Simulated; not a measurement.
# hypothetical KCr2O2: which magnetic order is lowest

Wanted: the moments of hypothetical KCr2O2 and the energy of each order that was tried.

Method: PBE with U = 3.5 eV on Cr d; plane-wave spin-polarised DFT, collinear, default PAW files, relaxation of atoms and cell.

This is a report of a sequence of runs, with most program output left out.

In doubt: warnings of the run leave room for a lower electronic state (step 4), so energies may not be the lowest and differences between runs may mislead.

### Step 1. The starting structure

It takes space group I4/mmm (No. 139, tetragonal). Conventional cell: a = 3.449 Å, b = 3.449 Å, c = 13.498 Å, α = 90.00°, β = 90.00°, γ = 90.00°. Nearest to K lie 8 O at 3.23 Å and 4 K at 3.45 Å. Cr has 4 O at 2.14 Å nearest. Nearest to O lie 4 Cr at 2.14 Å and 4 K at 3.23 Å. invented: CsCo2S2 (I4/mmm) with Cr for Co, K for Cs, O for S. Farther neighbours and most contacts between anions are not listed.

Structure file:

```cif
data_structure
_symmetry_space_group_name_H-M 'P 1'
_symmetry_Int_Tables_number 1
_cell_length_a 7.1764
_cell_length_b 7.1764
_cell_length_c 7.1764
_cell_angle_alpha 152.187
_cell_angle_beta 152.187
_cell_angle_gamma 39.740
_cell_volume 80.31
loop_
_atom_site_label
_atom_site_type_symbol
_atom_site_fract_x
_atom_site_fract_y
_atom_site_fract_z
_atom_site_occupancy
K1 K 0.00000 0.00000 0.00000 1
Cr2 Cr 0.75000 0.25000 0.50000 1
Cr3 Cr 0.25000 0.75000 0.50000 1
O4 O 0.34346 0.34346 0.00000 1
O5 O 0.65654 0.65654 0.00000 1
```

### Step 2. A first, coarse relaxation

Lattice and positions are set free, within the symmetry that the program keeps.

File input.yaml:

```yaml
crystal:
  lattice:
    - [-1.724749, 1.724749, 6.749214]
    - [1.724749, -1.724749, 6.749214]
    - [1.724749, 1.724749, -6.749214]
  atoms:
    - { symbol: K, position: [0.0, 0.0, 0.0] }
    - { symbol: Cr, position: [0.75, 0.25, 0.5], spin: 3.0 }
    - { symbol: Cr, position: [0.25, 0.75, 0.5], spin: 3.0 }
    - { symbol: O, position: [0.34345614, 0.34345614, 0.0] }
    - { symbol: O, position: [0.65654386, 0.65654386, 0.0] }
magnetization:
  spin_polarized: true
kpoints:
  mp_grid: { grid: [8, 8, 8] }
hamiltonian:
  xc: pbe
  hubbard: { sites: [{ species: Cr, l: d, u_eff: 3.5 }] }
scf:
  occupations: { method: fermi_dirac, width: 0.1 }
  lower_state_search: "off"
relax:
  adjacent_minimum: "off"
  f_tol: 0.05
  max_steps: 40
  cell: { stress_tol: 0.5 }
```

On the command line:

```bash
$ dft run input.yaml --threads 2 --pin off --max-ram 5120MiB --backend cpu --events-out ev --progress --plain --runs-dir out
```

Wall time 3.4 min (2 threads of Arm Neoverse V1, shared host); peak memory 0.74 GiB; 6.6 min of CPU time.

Relaxation path:

```csv
step,energy less that of the first step (eV),largest force component (eV/Å),pressure (GPa),volume (Å³)
1,0.0000,0.9203,16.50,80.31
2,-0.9627,0.0741,7.15,85.58
3,-1.4431,0.3833,1.09,90.00
4,-1.6601,0.8504,-1.90,91.80
5,-1.8843,0.9479,-4.49,94.16
6,-2.1594,1.0142,-3.75,94.65
7,-2.4836,1.0449,-3.88,96.23
8,-2.7851,0.7558,-3.85,98.23
9,-3.0787,0.4182,1.82,97.88
10,-3.2110,0.2704,-1.23,103.13
11,-3.2733,0.0337,-1.10,104.05
12,-3.2822,0.0287,-0.01,102.31
13*,-3.6962,0.0223,4.90,102.31
14,-3.7863,0.0281,1.60,106.38
15,-3.7897,0.0080,-0.63,109.53
16,-3.7943,0.0063,0.01,109.07
17*,-3.8102,0.0059,0.03,109.07
```

Relaxation steps marked * repeat the geometry before them on a plane-wave basis chosen anew for their cell, so energy and pressure can jump there.

The run keeps the 16 symmetry operations that it works with, so distortions that break them were not tested.

```
     cell as run  before   after   change
           a (Å)   7.176   7.028   -2.1 %
           b (Å)   7.176   7.028   -2.1 %
           c (Å)   7.176   7.028   -2.1 %
           α (°)  152.19  145.82   -4.2 %
           β (°)  152.19  145.82   -4.2 %
           γ (°)   39.74   49.12  +23.6 %
volume (Å³/atom)   16.06   21.81  +35.8 %
```

The atoms that moved most (Å, as changes of fractional coordinates times the final cell):

```csv
atom,dx,dy,dz,length
O4,0.000,0.000,-1.372,1.372
O5,0.000,0.000,1.372,1.372
```

The relaxed structure:

```xyz
5
Lattice="-2.0654 2.0654 6.3919 2.0654 -2.0654 6.3919 2.0654 2.0654 -6.3919" Properties=species:S:1:pos:R:3 pbc="T T T"
K     0.0000    0.0000    0.0000
Cr    0.0000    2.0654    3.1959
Cr    2.0654    0.0000    3.1959
O     0.0000    0.0000    3.0184
O     0.0000    0.0000    9.7653
```

The relaxation ends with a largest force component of 0.0059 eV/Å and a pressure of 0.03 GPa.

### Step 3. Relaxing the structure

This relaxation starts from the cell in which the run before ended, with a plane-wave basis chosen for that cell.

input.yaml, the sections that differ from step 2:

```yaml
crystal:
  lattice:
    - [-2.06539692, 2.06539692, 6.39187219]
    - [2.06539692, -2.06539692, 6.39187219]
    - [2.06539692, 2.06539692, -6.39187219]
  atoms:
    - { symbol: K, position: [0.0, 0.0, 0.0] }
    - { symbol: Cr, position: [0.75, 0.25, 0.5], spin: 3.0 }
    - { symbol: Cr, position: [0.25, 0.75, 0.5], spin: 3.0 }
    - { symbol: O, position: [0.23611521, 0.23611521, 0.0] }
    - { symbol: O, position: [0.76388479, 0.76388479, 0.0] }
kpoints:
  mp_grid: { grid: [10, 10, 10] }
relax:
  adjacent_minimum: "off"
  f_tol: 0.01
  max_steps: 60
  cell: {}
# magnetization, hamiltonian, scf: as in step 2
```

Run time: 61 s. Hardware: 2 threads; peak memory 0.98 GiB; 2 min of CPU time.

Little changed from the start: no atom moved by 0.005 Å and no cell edge by 0.1 %.

### Step 4. Run 1 (ferro ++)

The first start has every moment pointing the same way.

Edit input.yaml of step 3 so:

```diff
@@ -20,7 +20,6 @@
   occupations: { method: fermi_dirac, width: 0.1 }
-  lower_state_search: "off"
-relax:
-  adjacent_minimum: "off"
-  f_tol: 0.01
-  max_steps: 60
-  cell: {}
+checkpoint:
+  write: ground.run
+  compress: false
+  write_wavefunctions: false
+  write_every: 100000
```

Run time: 49 s. Hardware: 2 threads; peak memory 0.86 GiB.

Site moment by atom:

```
atom  site moment (μB)
  K1              0.00
 Cr2              3.12
 Cr3              3.12
  O4             -0.02
  O5             -0.02
```

The run ends ferromagnetic, with moments up to 3.12 μB.

### Step 5. Start 2: antiferro +−

Opposed moments come next; the k mesh has the same density, so that energies compare.

To compare like with like, the orbital state of the lowest run so far is carried over.

File input.yaml:

```yaml
crystal:
  lattice:
    - [-2.06539692, 2.06539692, 6.39187219]
    - [2.06539692, -2.06539692, 6.39187219]
    - [2.06539692, 2.06539692, -6.39187219]
  atoms:
    - { symbol: K, position: [0.0, 0.0, 0.0] }
    - { symbol: Cr, position: [0.75, 0.25, 0.5], spin: 3.0 }
    - { symbol: Cr, position: [0.25, 0.75, 0.5], spin: -3.0 }
    - { symbol: O, position: [0.23611521, 0.23611521, 0.0] }
    - { symbol: O, position: [0.76388479, 0.76388479, 0.0] }
magnetization:
  spin_polarized: true
kpoints:
  mp_grid: { grid: [10, 10, 10] }
hamiltonian:
  xc: pbe
  hubbard:
    occupation_matrices:
      a1_more:
        matrix:
          - [0.9333, 0.0, 0.0, 0.0, 0.0]
          - [0.0, 0.9929, 0.0, 0.0, 0.0]
          - [0.0, 0.0, 0.9929, 0.0, 0.0]
          - [0.0, 0.0, 0.0, 0.3092, 0.0]
          - [0.0, 0.0, 0.0, 0.0, 0.9953]
      a1_less:
        matrix:
          - [0.0612, 0.0, 0.0, 0.0, 0.0]
          - [0.0, 0.0458, 0.0, 0.0, 0.0]
          - [0.0, 0.0, 0.0458, 0.0, 0.0]
          - [0.0, 0.0, 0.0, 0.1594, 0.0]
          - [0.0, 0.0, 0.0, 0.0, 0.06]
      a2_more:
        matrix:
          - [0.9333, 0.0, 0.0, 0.0, 0.0]
          - [0.0, 0.9929, 0.0, 0.0, 0.0]
          - [0.0, 0.0, 0.9929, 0.0, 0.0]
          - [0.0, 0.0, 0.0, 0.3092, 0.0]
          - [0.0, 0.0, 0.0, 0.0, 0.9953]
      a2_less:
        matrix:
          - [0.0612, 0.0, 0.0, 0.0, 0.0]
          - [0.0, 0.0458, 0.0, 0.0, 0.0]
          - [0.0, 0.0, 0.0458, 0.0, 0.0]
          - [0.0, 0.0, 0.0, 0.1594, 0.0]
          - [0.0, 0.0, 0.0, 0.0, 0.06]
    sites:
      - { site: 1, l: d, u_eff: 3.5, starting_ns: [{ spin: up, occupation_matrix: a1_more }, { spin: down, occupation_matrix: a1_less }] }
      - { site: 2, l: d, u_eff: 3.5, starting_ns: [{ spin: up, occupation_matrix: a2_less }, { spin: down, occupation_matrix: a2_more }] }
scf:
  occupations: { method: fermi_dirac, width: 0.1 }
  lower_state_search: "off"
checkpoint:
  write: ground.run
  compress: false
  write_wavefunctions: false
  write_every: 100000
output:
  write_density: true
  write_potential: true
  elf: true
  volumetric_format: npy
```

Elapsed: 1.8 min, on 2 threads; peak memory 0.86 GiB; 3.6 min of CPU time.

Site moment by atom:

```csv
atom,site moment (μB)
K1,0.00
Cr2,3.10
Cr3,-3.10
O4,0.00
O5,0.00
```

The run ends antiferromagnetic, with moments up to 3.10 μB, 31.8 meV an atom below the first run in free energy.

Spin density in the ac plane of the conventional cell at fractional y = 0.000, with atoms of K and Cr and O within 0.2 Å of it.

Values in e/Å³, 24 rows by 14 columns, each cell a mean:
```
 0.0  0.0  0.0  0.0  0.0  0.0  0.0  0.0  0.0  0.0  0.0  0.0  0.0  0.0
 0.0  0.0  0.0  0.0  0.0  0.0  0.0  0.0  0.0  0.0  0.0  0.0  0.0  0.0
 0.0  0.0  0.0  0.0  0.0  0.0  0.0  0.0  0.0  0.0  0.0  0.0  0.0  0.0
 0.0  0.0  0.0  0.0  0.0  0.1  0.1  0.1  0.1  0.1  0.0  0.0  0.0  0.0
 0.0  0.0  0.0  0.0  0.1  0.4  0.7  0.9  0.6  0.2  0.1  0.0  0.0  0.0
 0.0 -0.2 -0.1  0.0  0.1  1.0  3.3  4.2  2.1  0.4  0.1  0.0 -0.1 -0.1
 0.0  0.0  0.0  0.0  0.2  0.8  2.4  3.0  1.6  0.4  0.1  0.0  0.0  0.0
 0.0  0.0  0.0  0.0  0.1  0.2  0.4  0.4  0.3  0.1  0.1  0.0  0.0  0.0
 0.0  0.0  0.0  0.0  0.0  0.0  0.1  0.1  0.1  0.0  0.0  0.0  0.0  0.0
 0.0  0.0  0.0  0.0  0.0  0.0  0.0  0.0  0.0  0.0  0.0  0.0  0.0  0.0
 0.0  0.0  0.0  0.0  0.0  0.0  0.0  0.0  0.0  0.0  0.0  0.0  0.0  0.0
 0.0  0.0  0.0  0.0  0.0  0.0  0.0  0.0  0.0  0.0  0.0  0.0  0.0  0.0
 0.0  0.0  0.0  0.0  0.0  0.0  0.0  0.0  0.0  0.0  0.0  0.0  0.0  0.0
 0.0  0.0  0.0  0.0  0.0  0.0  0.0  0.0  0.0  0.0  0.0  0.0  0.0  0.0
 0.0  0.0  0.0  0.0  0.0  0.0  0.0  0.0  0.0  0.0  0.0  0.0  0.0  0.0
 0.0  0.0  0.0  0.0  0.0 -0.1 -0.1 -0.1 -0.1 -0.1  0.0  0.0  0.0  0.0
 0.0  0.0  0.0  0.0 -0.1 -0.4 -0.7 -0.9 -0.6 -0.2 -0.1  0.0  0.0  0.0
 0.0  0.1  0.0  0.0 -0.1 -1.0 -3.3 -4.2 -2.1 -0.4 -0.1  0.0  0.0  0.1
 0.0  0.1  0.1  0.0 -0.2 -0.8 -2.4 -3.0 -1.6 -0.4 -0.1  0.0  0.1  0.1
 0.0  0.0  0.0  0.0 -0.1 -0.2 -0.4 -0.4 -0.3 -0.1  0.0  0.0  0.0  0.0
 0.0  0.0  0.0  0.0  0.0  0.0 -0.1 -0.1 -0.1  0.0  0.0  0.0  0.0  0.0
 0.0  0.0  0.0  0.0  0.0  0.0  0.0  0.0  0.0  0.0  0.0  0.0  0.0  0.0
 0.0  0.0  0.0  0.0  0.0  0.0  0.0  0.0  0.0  0.0  0.0  0.0  0.0  0.0
 0.0  0.0  0.0  0.0  0.0  0.0  0.0  0.0  0.0  0.0  0.0  0.0  0.0  0.0
```
Columns run along a (4.1 Å), rows up along c (12.8 Å), edges of the conventional cell, whose origin can differ from the input's. Atoms in or near the plane, at fractional coordinates: K at (0.00, 0.00), Cr at (0.50, 0.75), Cr at (0.50, 0.25), O at (0.00, 0.24), O at (0.00, 0.76).

Valence density in the ac plane of the conventional cell at fractional y = 0.000, with atoms of K and Cr and O within 0.2 Å of it. It is the smooth field of the valence electrons, not physical close to the nuclei.

Ten steps, logarithmic in the rise over the least value, from '0' (0 e/Å³) to '9' (17 e/Å³), each cell a mean:
```
66420000001356
43200000000123
00000000000000
21100011100011
65322356421245
87533799853367
65323689752245
21111234311111
00000000000000
00000000000000
00000000000000
00000000000000
00000000000000
00000000000000
00000000000000
00000011100000
32111356421122
76423799852356
76423689752357
44211234311234
11000000000001
11000000000001
54310000000234
66531000001466
```
Columns run along a (4.1 Å), rows up along c (12.8 Å), edges of the conventional cell, whose origin can differ from the input's. Atoms in or near the plane, at fractional coordinates: K at (0.00, 0.00), Cr at (0.50, 0.75), Cr at (0.50, 0.25), O at (0.00, 0.24), O at (0.00, 0.76).

ELF in the ac plane of the conventional cell at fractional y = 0.000, with atoms of K and Cr and O within 0.2 Å of it. It is the smooth field of the valence electrons, not physical close to the nuclei.

Ten even steps from '0' (0.05) to '9' (0.88), each cell a mean:
```
89962000004899
77420011000367
10000112100000
54311122111235
88731355411588
58831699831686
88721589731488
54211233311135
00001122211000
00011111111000
33322111112233
65532100112456
55432110112445
22221111111222
00001122211000
11101122211011
76411355421257
78731699841588
58831589731687
88621233311478
32100122110123
21000011100012
98730001001589
79972000004998
```
Columns run along a (4.1 Å), rows up along c (12.8 Å), edges of the conventional cell, whose origin can differ from the input's. Atoms in or near the plane, at fractional coordinates: K at (0.00, 0.00), Cr at (0.50, 0.75), Cr at (0.50, 0.25), O at (0.00, 0.24), O at (0.00, 0.76).

### Step 6. Run 3 (antiferro q=(0,1/2,0) +−+−)

Wavevectors q are in fractions of the reciprocal vectors of the first cell as typed.

To compare like with like, the orbital state of the lowest run so far is carried over.

The cell is doubled to 10 atoms to hold this order.

File input.yaml:

```yaml
crystal:
  lattice:
    - [-2.06539692, 2.06539692, 6.39187219]
    - [4.13079384, -4.13079384, 12.78374438]
    - [2.06539692, 2.06539692, -6.39187219]
  atoms:
    - { symbol: K, position: [0.0, 0.0, 0.0] }
    - { symbol: K, position: [0.0, 0.5, 0.0] }
    - { symbol: Cr, position: [0.75, 0.125, 0.5], spin: 3.0 }
    - { symbol: Cr, position: [0.75, 0.625, 0.5], spin: -3.0 }
    - { symbol: Cr, position: [0.25, 0.375, 0.5], spin: 3.0 }
    - { symbol: Cr, position: [0.25, 0.875, 0.5], spin: -3.0 }
    - { symbol: O, position: [0.23611521, 0.118057605, 0.0] }
    - { symbol: O, position: [0.23611521, 0.618057605, 0.0] }
    - { symbol: O, position: [0.76388479, 0.381942395, 0.0] }
    - { symbol: O, position: [0.76388479, 0.881942395, 0.0] }
magnetization:
  spin_polarized: true
kpoints:
  mp_grid: { grid: [10, 5, 10] }
hamiltonian:
  xc: pbe
  hubbard:
    occupation_matrices:
      a1_more:
        matrix:
          - [0.9371, 0.0, 0.0, 0.0, 0.0]
          - [0.0, 0.9905, 0.0, 0.0, 0.0]
          - [0.0, 0.0, 0.9905, 0.0, 0.0]
          - [0.0, 0.0, 0.0, 0.305, 0.0]
          - [0.0, 0.0, 0.0, 0.0, 0.9837]
      a1_less:
        matrix:
          - [0.0559, 0.0, 0.0, 0.0, 0.0]
          - [0.0, 0.0486, 0.0, 0.0, 0.0]
          - [0.0, 0.0, 0.0486, 0.0, 0.0]
          - [0.0, 0.0, 0.0, 0.1628, 0.0]
          - [0.0, 0.0, 0.0, 0.0, 0.0763]
      a2_more:
        matrix:
          - [0.9371, 0.0, 0.0, 0.0, 0.0]
          - [0.0, 0.9905, 0.0, 0.0, 0.0]
          - [0.0, 0.0, 0.9905, 0.0, 0.0]
          - [0.0, 0.0, 0.0, 0.305, 0.0]
          - [0.0, 0.0, 0.0, 0.0, 0.9837]
      a2_less:
        matrix:
          - [0.0559, 0.0, 0.0, 0.0, 0.0]
          - [0.0, 0.0486, 0.0, 0.0, 0.0]
          - [0.0, 0.0, 0.0486, 0.0, 0.0]
          - [0.0, 0.0, 0.0, 0.1628, 0.0]
          - [0.0, 0.0, 0.0, 0.0, 0.0763]
    sites:
      - { site: 2, l: d, u_eff: 3.5, starting_ns: [{ spin: up, occupation_matrix: a1_more }, { spin: down, occupation_matrix: a1_less }] }
      - { site: 3, l: d, u_eff: 3.5, starting_ns: [{ spin: up, occupation_matrix: a1_less }, { spin: down, occupation_matrix: a1_more }] }
      - { site: 4, l: d, u_eff: 3.5, starting_ns: [{ spin: up, occupation_matrix: a2_more }, { spin: down, occupation_matrix: a2_less }] }
      - { site: 5, l: d, u_eff: 3.5, starting_ns: [{ spin: up, occupation_matrix: a2_less }, { spin: down, occupation_matrix: a2_more }] }
scf:
  occupations: { method: fermi_dirac, width: 0.1 }
  lower_state_search: "off"
checkpoint:
  write: ground.run
  compress: false
  write_wavefunctions: false
  write_every: 100000
```

Wall time 2.9 min (2 threads); peak memory 2.8 GiB; 5.5 min of CPU time.

Site moment by atom:

```
atom  site moment (μB)
  K1              0.00
  K2              0.00
 Cr3              3.09
 Cr4             -3.09
 Cr5              3.09
 Cr6             -3.09
  O7             -0.01
  O8              0.01
  O9             -0.01
 O10              0.01
```

The run ends antiferromagnetic, with moments up to 3.09 μB, 20.2 meV an atom below the first run in free energy.

(Continued in part 2 of 2.)

[Logs and program files are shortened in this print: banners, set-up blocks, solver, clock and traceback lines can be left out without a mark of their own.]

[Logs are printed without paths, hosts, clocks, repeated set-up lines and the standing remarks that a program may print on its own settings, such as how far it seeks lower states.]

[Hosts, paths, dates, database ids (printed as entryN), source tags and the programs' standing remarks are cut or masked in the printed files.]

[Where a cell is said to come from a database of computed structures, the database is the Materials Project.]
